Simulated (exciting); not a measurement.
Consider SrHfO3, space group Pm-3m.

```xyz
5
Lattice="4.1138 0.0000 0.0000 0.0000 4.1138 0.0000 0.0000 0.0000 4.1138" Properties=species:S:1:pos:R:3 pbc="T T T"
Hf    0.0000    0.0000    0.0000
Sr    2.0569    2.0569    2.0569
O     0.0000    0.0000    2.0569
O     0.0000    2.0569    0.0000
O     2.0569    0.0000    0.0000
```

Absorber: atom 2, with 12 O at 2.91 Å (cuboctahedral, site symmetry m-3m). Method: exciting, all-electron LAPW+lo, LDA, exchange and screened direct term (singlet BSE), 3×3×3 shifted k points, 35 conduction bands, |G+q| up to 3 bohr⁻¹ (2 in the exchange term), full RPA screening with nempty = 61, Lorentzian half width 0.69 eV.

**Question.** Predict the Sr L₃ near-edge structure at this level.

Bound core exciton? Yes on this mesh: the first bright state (over 5 % of the brightest) lies at -1.59 eV from the Kohn–Sham onset and at -1.93 eV from the lowest bare transition of its own mesh. Maxima (height): -1.4 eV (1.00) and 17.2 eV (0.14).

Energy from the Kohn–Sham onset, core level to the lowest empty state found on the meshes used; Im ε in relative units:

```csv
E (eV),Im ε
-6.5,0.02
-6.0,0.03
-5.5,0.03
-5.0,0.04
-4.5,0.05
-4.0,0.07
-3.5,0.11
-3.0,0.17
-2.5,0.31
-2.0,0.62
-1.5,0.99
-1.0,0.77
-0.5,0.43
0.0,0.28
0.5,0.20
1.0,0.15
1.5,0.13
2.0,0.11
2.5,0.10
3.0,0.09
3.5,0.08
4.0,0.07
4.5,0.06
5.0,0.05
5.5,0.04
6.0,0.04
6.5,0.04
7.0,0.04
7.5,0.04
8.0,0.05
8.5,0.05
9.0,0.06
9.5,0.07
10.0,0.08
10.5,0.09
11.0,0.10
11.5,0.11
12.0,0.11
12.5,0.09
13.0,0.08
13.5,0.08
14.0,0.07
14.5,0.07
15.0,0.08
15.5,0.09
16.0,0.11
16.5,0.13
17.0,0.13
17.5,0.13
18.0,0.11
18.5,0.10
19.0,0.09
19.5,0.08
20.0,0.07
20.5,0.06
21.0,0.06
21.5,0.07
22.0,0.07
22.5,0.07
```

With 27 k points the binding energies are rough, and fine structure above the first lines is partly noise of the mesh. The kernel cutoff is low for a compact core orbital, so the effect of exchange is a lower bound. The zero comes from the unshifted 4×4×4 ground-state mesh; it is exact only where the band minimum lies on that mesh. The conduction states carry no spin here, so the exchange coupling to the spinor core hole is only partly held. This core level is treated alone, with no coupling to its spin–orbit partner. The structure is a published determination, not relaxed.

Wall times in the study that this comes from, which may hold more runs than are used here (exciting, LDA, LAPW, SrHfO3, 5 atoms), on shared hosts:

| run | k-mesh | empty bands | hardware | runs | wall time |
| --- | --- | --- | --- | --- | --- |
| SCF | 4×4×4 | – | 2 MPI ranks of Arm Neoverse V1 | 3 | 1.7 min each |
| core-level BSE | 3×3×3 | 35 | 2 MPI ranks of Arm Neoverse V1 | 2 | 17 to 18 min each |
| independent-particle core spectrum, from stored matrix elements | 3×3×3 | 35 | 2 threads of Arm Neoverse V1 | 1 | 3 s |
| core-level BSE without the direct term, from stored matrix elements | 3×3×3 | 35 | 2 threads of Arm Neoverse V1 | 1 | 58 s |
| core-level BSE, from stored matrix elements (altered settings) | 3×3×3 | 1 | 2 MPI ranks of Arm Neoverse V1 | 1 | 1.8 min |

Each time is that of one step. Some steps read the files of earlier runs, which need not all be listed here.

[Banner, clock and machine lines of the logs are left out without a mark of their own.]

[Logs are printed without paths, hosts, clocks, repeated set-up lines and the standing remarks that a program may print on its own settings, such as how far it seeks lower states.]

[Hosts, paths, dates, database ids (printed as entryN), source tags and the programs' standing remarks are cut or masked in the printed files.]
